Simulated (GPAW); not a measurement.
**BiSe: what the settings do to the optical spectrum**

Aim: to see which settings the spectrum of BiSe depends on, and what each costs.

Method: DFT, RPBE, plane-wave PAW (GPAW data sets), scalar-relativistic, RPA, optical limit, in GPAW 26.7.0.

### Step 1. The structure

The structure is cubic, space group Fm-3m (No. 225). The conventional cell has a = 5.990 Å, b = 5.990 Å, c = 5.990 Å, α = 90.00°, β = 90.00°, γ = 90.00°. Nearest to Bi lie 6 Se at 3.00 Å. Se has 6 Bi at 3.00 Å nearest. Farther neighbours and most contacts between anions are not listed.

As a file:

```
Bi Se
1.0
     0.00000    2.99500    2.99500
     2.99500    0.00000    2.99500
     2.99500    2.99500    0.00000
Bi Se
1 1
Direct
  0.00000 0.00000 0.00000
  0.50000 0.50000 0.50000
```

### Step 2. Bands for the response

The response needs many more empty bands than the density does.

This step: DFT, RPBE, plane-wave PAW (GPAW data sets), scalar-relativistic, bands at fixed density (GPAW 26.7.0).

Contents of nscf.py:

```python
from ase.dft.bandgap import bandgap
from gpaw import GPAW, FermiDirac

calc = GPAW('gs.gpw').fixed_density(kpts={'size': (12, 12, 12), 'gamma': True}, nbands=31, convergence={'bands': 25},
                                    occupations=FermiDirac(0.05), txt='nscf.txt')
print('gap (eV)', bandgap(calc, output=None)[0])
print('direct gap (eV)', bandgap(calc, direct=True, output=None)[0])
calc.write('full.gpw', mode='all')
```

Launch:

```
OMP_NUM_THREADS=1 python nscf.py
```

Numbers of over 12 decimals in the logs are rounded to 6 here.

What it wrote:

```text
Diagonalizing LCAO Hamiltonian
Converting LCAO to pw mode
convergence criteria:
- Maximum integral of absolute [eigenst]ate change: 4e-08 eV^2 / valence electron
maximum number of iterations: 150

SCF iterations
|iter     |      energy | eigst |  dens |
|iter:   1||             | +2.79 |       |
|iter:   2||             | +1.06 |       |
|iter:   3||             | -0.93 |       |
[...]
|iter:   7||             | -6.25 |       |
|iter:   8||             | -7.32 |       |
|iter:   9||             | -8.14c|       |
SCF steps: 9
  __  _  _
 | _ |_)|_||  |
 |__||  | ||/\| - 26.7.0

Versions:
  Python: 3.12.14
  ASE:    3.29.0
  Numpy:  2.5.5
  Scipy:  1.18.1
  Libxc:  7.0.0

Input parameters:
  mode=PW(ecut=450.000000),
  convergence={'bands': 25},
  gpts=array([21, 21, 21]),
  kpts=MonkhorstPack(size=(12, 12, 12), gamma=True),
  maxiter=150,
  nbands=31,
  occupations=Occupations(name='fermi-dirac', width=0.05, fixmagmom=False),
  parallel={},
  xc=XC(name='RPBE')

--- standard output ---
gap (eV) 0.0
direct gap (eV) 0.0
```

It took 41 s on 1 thread of Arm Neoverse V2, shared host; peak memory 0.2 GiB.

### Step 3. Dielectric function, RPA

Transitions between filled and empty bands, summed over the zone, give the optical response, so mesh, band count and broadening shape it.

The induced potential is part of this response.

This step: DFT, RPBE, plane-wave PAW (GPAW data sets), scalar-relativistic, RPA, optical limit (GPAW 26.7.0).

Contents of df.py:

```python
from gpaw.response.df import DielectricFunction

df = DielectricFunction('full.gpw', frequencies={'type': 'nonlinear', 'domega0': 0.03, 'omega2': 8},
                        ecut=30,
                        eta=0.15,
                        nbands=25,
                        rate=0.05,
                        txt='df.txt')
for direction in ['x']:
    df.get_dielectric_function(xc='RPA', direction=direction, filename=f'df_{direction}.csv')
```

Launch:

```
OMP_NUM_THREADS=1 python df.py
```

What it wrote:

```text
Using integrator: PointIntegrator
NonLinearFrequencyDescriptor(from 0.000 to 44.848 eV, 451 points)
Nonperiodic BCs:  [False False False]
Using integrator: PointIntegrator
NonLinearFrequencyDescriptor(from 0.000 to 44.848 eV, 451 points)
Nonperiodic BCs:  [False False False]
Using integrator: PointIntegrator

Calculating chi0 body with:
    Ground state adapter containing:
    Number of spins: 1
    Number of kpoints: 1728
    Number of irreducible kpoints: 72
    Number of completely occupied states: 10
    Number of partially occupied states: 13

[...]
Integral kind: spectral function wings

Calculating drude chi0 with:
    Number of frequency points:451
    Plasma frequency decay rate: 0.05 eV

    Ground state adapter containing:
    Number of spins: 1
    Number of kpoints: 1728
    Number of irreducible kpoints: 72
    Number of completely occupied states: 10
    Number of partially occupied states: 13

Symmetries of q_c:
    Direct symmetries (Uq -> q): 48
    Indirect symmetries (TUq -> q): 0
In total 48 allowed symmetries.

72 groups of equivalent kpoints. 95.833333% reduction.

Integral kind: intraband
Plasma frequency:
[[5.8-0.j 0. -0.j 0. -0.j]
 [0. -0.j 5.8-0.j 0. +0.j]
 [0. -0.j 0. +0.j 5.8-0.j]]
```

Run time: 10 s. Hardware: 1 thread; peak memory 0.23 GiB.

Sum at mesh points, not converged in k. Im ε, E ∥ x against photon energy; read off at these points:

photon energy (eV), Im ε, E ∥ x and a bar:
```
      0.5        176 ##############################
      1.0         32 #####
      1.5         10 ##
      2.0          6 #
      2.5          8 #
      3.0         11 ##
      3.5          6 #
      4.0          4 #
      4.5          3 
      5.0          2 
      5.5          2 
      6.0          2 
      6.5          2 
      7.0          3 
      7.5          3 
      8.0          4 #
      8.5          3 #
      9.0          2 
      9.5          2 
     10.0          1 
     10.5          1 
     11.0          1 
     11.5          1 
     12.0          1 
     12.5          1 
     13.0          1 
     13.5          1 
     14.0          1 
     14.5          1 
     15.0          1 
     15.5          1 
     16.0          0 
     16.5          0 
     17.0          0
```

### Step 4. Carrier damping, 0.4 eV

The Drude term's damping is changed.

df.py, as its differences from that of step 3:

```diff
@@ -6,3 +6,3 @@
                         nbands=25,
-                        rate=0.05,
+                        rate=0.4,
                         txt='df.txt')
```

Launch:

```
OMP_NUM_THREADS=1 python df.py
```

What it wrote:

```text
Using integrator: PointIntegrator
NonLinearFrequencyDescriptor(from 0.000 to 44.848 eV, 451 points)
Nonperiodic BCs:  [False False False]
Using integrator: PointIntegrator
NonLinearFrequencyDescriptor(from 0.000 to 44.848 eV, 451 points)
Nonperiodic BCs:  [False False False]
Using integrator: PointIntegrator

Calculating chi0 body with:
    Ground state adapter containing:
    Number of spins: 1
    Number of kpoints: 1728
    Number of irreducible kpoints: 72
    Number of completely occupied states: 10
    Number of partially occupied states: 13

[...]
Integral kind: spectral function wings

Calculating drude chi0 with:
    Number of frequency points:451
    Plasma frequency decay rate: 0.4 eV

    Ground state adapter containing:
    Number of spins: 1
    Number of kpoints: 1728
    Number of irreducible kpoints: 72
    Number of completely occupied states: 10
    Number of partially occupied states: 13

Symmetries of q_c:
    Direct symmetries (Uq -> q): 48
    Indirect symmetries (TUq -> q): 0
In total 48 allowed symmetries.

72 groups of equivalent kpoints. 95.833333% reduction.

Integral kind: intraband
Plasma frequency:
[[5.8-0.j 0. -0.j 0. -0.j]
 [0. -0.j 5.8-0.j 0. +0.j]
 [0. -0.j 0. +0.j 5.8-0.j]]
```

Wall time 9.9 s (1 thread); peak memory 0.23 GiB.

The runs together. Table of Im ε by photon energy; read off at these points:

| photon energy (eV) | base run | carrier damping, 0.4 eV |
| --- | --- | --- |
| 1 | 31.8 | - |
| 2 | 6.33 | 9.03 |
| 3 | 11.1 | 11.9 |
| 4 | 4.29 | 4.65 |
| 5 | 2.24 | 2.43 |
| 6 | 2.06 | 2.17 |
| 7 | 2.69 | 2.76 |
| 8 | 3.93 | 3.97 |
| 9 | 2.47 | 2.51 |
| 10 | 1.41 | 1.43 |
| 11 | 1.25 | 1.27 |
| 12 | 1.12 | 1.13 |
| 13 | 1.03 | 1.04 |
| 14 | 0.800 | 0.809 |
| 15 | 0.725 | 0.732 |
| 16 | 0.480 | 0.485 |
| 17 | 0.415 | 0.420 |

### Step 5. Fewer bands

Against step 3, at the same geometry, the band count changes.

How many empty bands does the window need?

df.py, as its differences from that of step 4:

```diff
@@ -5,4 +5,4 @@
                         eta=0.15,
-                        nbands=25,
-                        rate=0.4,
+                        nbands=15,
+                        rate=0.05,
                         txt='df.txt')
```

Launch:

```
OMP_NUM_THREADS=1 python df.py
```

What it wrote:

```text
Using integrator: PointIntegrator
NonLinearFrequencyDescriptor(from 0.000 to 33.871 eV, 411 points)
Nonperiodic BCs:  [False False False]
Using integrator: PointIntegrator
NonLinearFrequencyDescriptor(from 0.000 to 33.871 eV, 411 points)
Nonperiodic BCs:  [False False False]
Using integrator: PointIntegrator

Calculating chi0 body with:
    Ground state adapter containing:
    Number of spins: 1
    Number of kpoints: 1728
    Number of irreducible kpoints: 72
    Number of completely occupied states: 10
    Number of partially occupied states: 13

[...]
Integral kind: spectral function wings

Calculating drude chi0 with:
    Number of frequency points:411
    Plasma frequency decay rate: 0.05 eV

    Ground state adapter containing:
    Number of spins: 1
    Number of kpoints: 1728
    Number of irreducible kpoints: 72
    Number of completely occupied states: 10
    Number of partially occupied states: 13

Symmetries of q_c:
    Direct symmetries (Uq -> q): 48
    Indirect symmetries (TUq -> q): 0
In total 48 allowed symmetries.

72 groups of equivalent kpoints. 95.833333% reduction.

Integral kind: intraband
Plasma frequency:
[[5.8-0.j 0. -0.j 0. -0.j]
 [0. -0.j 5.8-0.j 0. +0.j]
 [0. -0.j 0. +0.j 5.8-0.j]]
```

The job ended after 6.5 s (1 thread; peak memory 0.23 GiB).

The runs together. Im ε against photon energy; read off at these points:

| photon energy (eV) | base run | fewer bands |
| --- | --- | --- |
| 0.5 | 176 | 176 |
| 1.0 | 31.8 | 31.7 |
| 1.5 | 9.58 | 9.58 |
| 2.0 | 6.33 | 6.32 |
| 2.5 | 8.07 | 8.04 |
| 3.0 | 11.1 | 11.0 |
| 3.5 | 6.49 | 6.52 |
| 4.0 | 4.29 | 4.36 |
| 4.5 | 2.82 | 2.87 |
| 5.0 | 2.24 | 2.31 |
| 5.5 | 1.83 | - |
| 6.0 | 2.06 | - |
| 6.5 | 2.40 | - |
| 7.0 | 2.69 | - |
| 7.5 | 2.98 | - |
| 8.0 | 3.93 | - |
| 8.5 | 3.42 | - |
| 9.0 | 2.47 | - |
| 9.5 | 2.03 | - |
| 10.0 | 1.41 | - |
| 10.5 | 1.30 | - |
| 11.0 | 1.25 | - |
| 11.5 | 1.19 | - |
| 12.0 | 1.12 | - |
| 12.5 | 1.01 | - |
| 13.0 | 1.03 | - |
| 13.5 | 0.743 | - |
| 14.0 | 0.800 | - |
| 14.5 | 0.737 | - |
| 15.0 | 0.725 | - |
| 15.5 | 0.626 | - |
| 16.0 | 0.480 | - |
| 16.5 | 0.416 | - |
| 17.0 | 0.415 | - |

### Step 6. Coarser mesh, 8×8×8

The spectrum is a sum over the zone, so the mesh is the first thing to converge.

This step: DFT, RPBE, plane-wave PAW (GPAW data sets), scalar-relativistic, bands at fixed density (GPAW 26.7.0).

nscf.py, as its differences from that of step 2:

```diff
@@ -3,3 +3,3 @@
 
-calc = GPAW('gs.gpw').fixed_density(kpts={'size': (12, 12, 12), 'gamma': True}, nbands=31, convergence={'bands': 25},
+calc = GPAW('gs.gpw').fixed_density(kpts={'size': (8, 8, 8), 'gamma': True}, nbands=31, convergence={'bands': 25},
                                     occupations=FermiDirac(0.05), txt='nscf.txt')
```

Launch:

```
OMP_NUM_THREADS=1 python nscf.py
```

What it wrote:

```text
Diagonalizing LCAO Hamiltonian
Converting LCAO to pw mode
convergence criteria:
- Maximum integral of absolute [eigenst]ate change: 4e-08 eV^2 / valence electron
maximum number of iterations: 150

SCF iterations
|iter     |      energy | eigst |  dens |
|iter:   1||             | +2.79 |       |
|iter:   2||             | +1.07 |       |
|iter:   3||             | -0.95 |       |
|iter:   4||             | -2.39 |       |
|iter:   5||             | -3.84 |       |
|iter:   6||             | -5.03 |       |
|iter:   7||             | -6.50 |       |
|iter:   8||             | -7.47c|       |
SCF steps: 8
  __  _  _
 | _ |_)|_||  |
 |__||  | ||/\| - 26.7.0

Versions:
  Python: 3.12.14
  ASE:    3.29.0
  Numpy:  2.5.5
  Scipy:  1.18.1
  Libxc:  7.0.0

Input parameters:
  mode=PW(ecut=450.000000),
  convergence={'bands': 25},
  gpts=array([21, 21, 21]),
  kpts=MonkhorstPack(size=(8, 8, 8), gamma=True),
  maxiter=150,
  nbands=31,
  occupations=Occupations(name='fermi-dirac', width=0.05, fixmagmom=False),
  parallel={},
  xc=XC(name='RPBE')

--- standard output ---
gap (eV) 0.0
direct gap (eV) 0.0
```

Elapsed: 17 s, on 1 thread; peak memory 0.16 GiB.

### Step 7. Dielectric function on the coarser mesh, 8×8×8

This step: DFT, RPBE, plane-wave PAW (GPAW data sets), scalar-relativistic, RPA, optical limit (GPAW 26.7.0).

df.py, as its differences from that of step 5:

```diff
@@ -5,3 +5,3 @@
                         eta=0.15,
-                        nbands=15,
+                        nbands=25,
                         rate=0.05,
```

Launch:

```
OMP_NUM_THREADS=1 python df.py
```

What it wrote:

```text
Using integrator: PointIntegrator
NonLinearFrequencyDescriptor(from 0.000 to 44.848 eV, 451 points)
Nonperiodic BCs:  [False False False]
Using integrator: PointIntegrator
NonLinearFrequencyDescriptor(from 0.000 to 44.848 eV, 451 points)
Nonperiodic BCs:  [False False False]
Using integrator: PointIntegrator

Calculating chi0 body with:
    Ground state adapter containing:
    Number of spins: 1
    Number of kpoints: 512
    Number of irreducible kpoints: 29
    Number of completely occupied states: 10
    Number of partially occupied states: 13

[...]
Integral kind: spectral function wings

Calculating drude chi0 with:
    Number of frequency points:451
    Plasma frequency decay rate: 0.05 eV

    Ground state adapter containing:
    Number of spins: 1
    Number of kpoints: 512
    Number of irreducible kpoints: 29
    Number of completely occupied states: 10
    Number of partially occupied states: 13

Symmetries of q_c:
    Direct symmetries (Uq -> q): 48
    Indirect symmetries (TUq -> q): 0
In total 48 allowed symmetries.

29 groups of equivalent kpoints. 94.3359375% reduction.

Integral kind: intraband
Plasma frequency:
[[7.62-0.j 0.  -0.j 0.  -0.j]
 [0.  -0.j 7.62-0.j 0.  -0.j]
 [0.  -0.j 0.  -0.j 7.62-0.j]]
```

Run time: 5.1 s. Hardware: 1 thread; peak memory 0.22 GiB.

The sum runs over mesh points 0.23 Å⁻¹ apart with no interpolation, so peaks are partly noise of the mesh, and the Drude plasma energy, a sum over the Fermi surface, isn't converged.

The runs together. Im ε against photon energy; read off at these points:

| photon energy (eV) | base run | dielectric function on the coarser mesh, 8×8×8 |
| --- | --- | --- |
| 0.5 | 176 | 176 |
| 1.0 | 31.8 | 27.5 |
| 1.5 | 9.58 | 16.5 |
| 2.0 | 6.33 | 8.52 |
| 2.5 | 8.07 | 7.60 |
| 3.0 | 11.1 | 5.95 |
| 3.5 | 6.49 | 8.19 |
| 4.0 | 4.29 | 4.94 |
| 4.5 | 2.82 | 2.28 |
| 5.0 | 2.24 | 1.99 |
| 5.5 | 1.83 | 1.84 |
| 6.0 | 2.06 | 2.16 |
| 6.5 | 2.40 | 2.64 |
| 7.0 | 2.69 | 2.49 |
| 7.5 | 2.98 | 2.49 |
| 8.0 | 3.93 | 4.25 |
| 8.5 | 3.42 | 3.53 |
| 9.0 | 2.47 | 2.70 |
| 9.5 | 2.03 | 1.89 |
| 10.0 | 1.41 | 1.39 |
| 10.5 | 1.30 | 1.39 |
| 11.0 | 1.25 | 1.40 |
| 11.5 | 1.19 | 1.03 |
| 12.0 | 1.12 | 1.14 |
| 12.5 | 1.01 | 1.16 |
| 13.0 | 1.03 | 0.893 |
| 13.5 | 0.743 | 0.825 |
| 14.0 | 0.800 | 0.801 |
| 14.5 | 0.737 | 0.800 |
| 15.0 | 0.725 | 0.662 |
| 15.5 | 0.626 | 0.644 |
| 16.0 | 0.480 | 0.513 |
| 16.5 | 0.416 | 0.335 |
| 17.0 | 0.415 | 0.366 |

### Step 8. Results

**Reading.** The carriers' damping of 0.05 eV is typed, not computed; it shapes the response at the lowest energies. Spin-orbit coupling is left out although heavy atoms are present. The curves end at 17 eV, about where the summed bands run out. GPAW's carrier term has the form −ωp²/(ω + i·rate)², which damps like twice the rate and fails at low energy, so the curves leave the lowest energies out. In the base run the sum runs over mesh points 0.15 Å⁻¹ apart with no interpolation, so peaks are partly noise of the mesh, and the Drude plasma energy, a sum over the Fermi surface, isn't converged.

[Machine, clock and banner lines and Python warnings are left out of the logs.]

[Logs are printed without paths, hosts, clocks, repeated set-up lines and the standing remarks that a program may print on its own settings, such as how far it seeks lower states.]

[Hosts, paths, dates, database ids (printed as entryN), source tags and the programs' standing remarks are cut or masked in the printed files.]
